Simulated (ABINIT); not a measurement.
A series of runs on GaN (P6_3mc).

The database entry behind the starting cell has ideal inner coordinates that were not refined, so it need not match the best structure at ambient conditions.

Symmetry: P6_3mc, No. 186, hexagonal system. The conventional cell has a = 3.190 Å, b = 3.190 Å, c = 5.189 Å, α = 90.00°, β = 90.00°, γ = 120.00°. Ga has 4 N at 1.95 Å nearest. Nearest to N lie 4 Ga at 1.95 Å. Farther neighbours and most contacts between anions are not listed.

```
Ga N
1.0
     3.19000    0.00000    0.00000
    -1.59500    2.76262    0.00000
     0.00000    0.00000    5.18900
Ga N
2 2
Direct
  0.66667 0.33333 0.00000
  0.33333 0.66667 0.50000
  0.66667 0.33333 0.37500
  0.33333 0.66667 0.87500
```

The cell and positions come from the Crystallography Open Database and are kept as given unless a step says otherwise.

One G0W0 run on LDA (3×3×2 mesh, 183 bands, screening to 179.6 eV, Godby-Needs plasmon pole) corrected all points of the mesh. The rows give the highest filled level at some of them and its correction, each set counted from its own valence top. Program: ABINIT 10.8.3.

```csv
k point,LDA level (eV),correction (eV)
"(0.333, 0.333, 0.000)",-2.718,-0.187
"(0.333, 0.000, 0.500)",-1.638,-0.109
"(0.333, 0.333, 0.500)",-1.509,-0.051
"(0.333, 0.000, 0.000)",-0.7434,-0.042
Γ,0,0.000
```

**Question.** Fit the values against the LDA level by a straight line and predict the withheld point, (0.000, 0.000, 0.500) (LDA level = -0.5411). How good is the prediction?

Least squares: the means are x = -1.322 and y = -0.078 eV; Σ(x − x̄)(y − ȳ) = 0.2813 and Σ(x − x̄)² = 4.166, so the slope is 0.06752.

correction: 0.011 +0.0675 x eV, with an r.m.s. residual of 0.020 eV. It predicts -0.025 eV; the run gave -0.042 eV, a miss of −0.017 eV, 9 % of the range of the series. The form holds roughly.

A rigid shift has slope zero. Here the highest filled band is stretched by 6.8 %, and over these points the correction spans 0.19 eV.

Limits: not at the basis limit; no spin-orbit coupling; coarse k mesh.

Measured cost of this study's runs, whether or not they are used above (ABINIT, LDA, GaN, 4 atoms, cutoff 45 Ha), all on 8 MPI ranks of Arm Neoverse N1, shared host:

| run | k-mesh | bands | screening cutoff | frequencies | wall time |
| --- | --- | --- | --- | --- | --- |
| SCF | 6×6×4 | – | – | – | 34 s |
| states at fixed density | 3×3×2 | 191 | – | – | 98 s |
| screening | 3×3×2 | 183 | 6.6 Ha | plasmon pole | 56 s |
| G0W0 self-energy | 3×3×2 | 183 | 6.6 Ha | plasmon pole | 1.8 min |

Each time is that of one step. Some steps read the files of earlier runs, which need not all be listed here.

[Paths, hosts, dates, memory and timing lines, banners, echoed tables and standing remarks are left out of the program output.]

[Logs are printed without paths, hosts, clocks, repeated set-up lines and the standing remarks that a program may print on its own settings, such as how far it seeks lower states.]

[Runs of the session that timed out or met a known fault of the program may be left out.]

[Hosts, paths, dates, database ids (printed as entryN), source tags and the programs' standing remarks are cut or masked in the printed files.]

[G0W0 gaps are taken among the corrected bands and points alone; a level outside them can change the order at an edge.]

[Where the unnamed code stands beside ABINIT at settings called matched, ABINIT's density can come from a denser mesh and the files from another edition; pairs whose starting gaps differed by over 0.03 eV were left out, so agreement reads better than it is.]
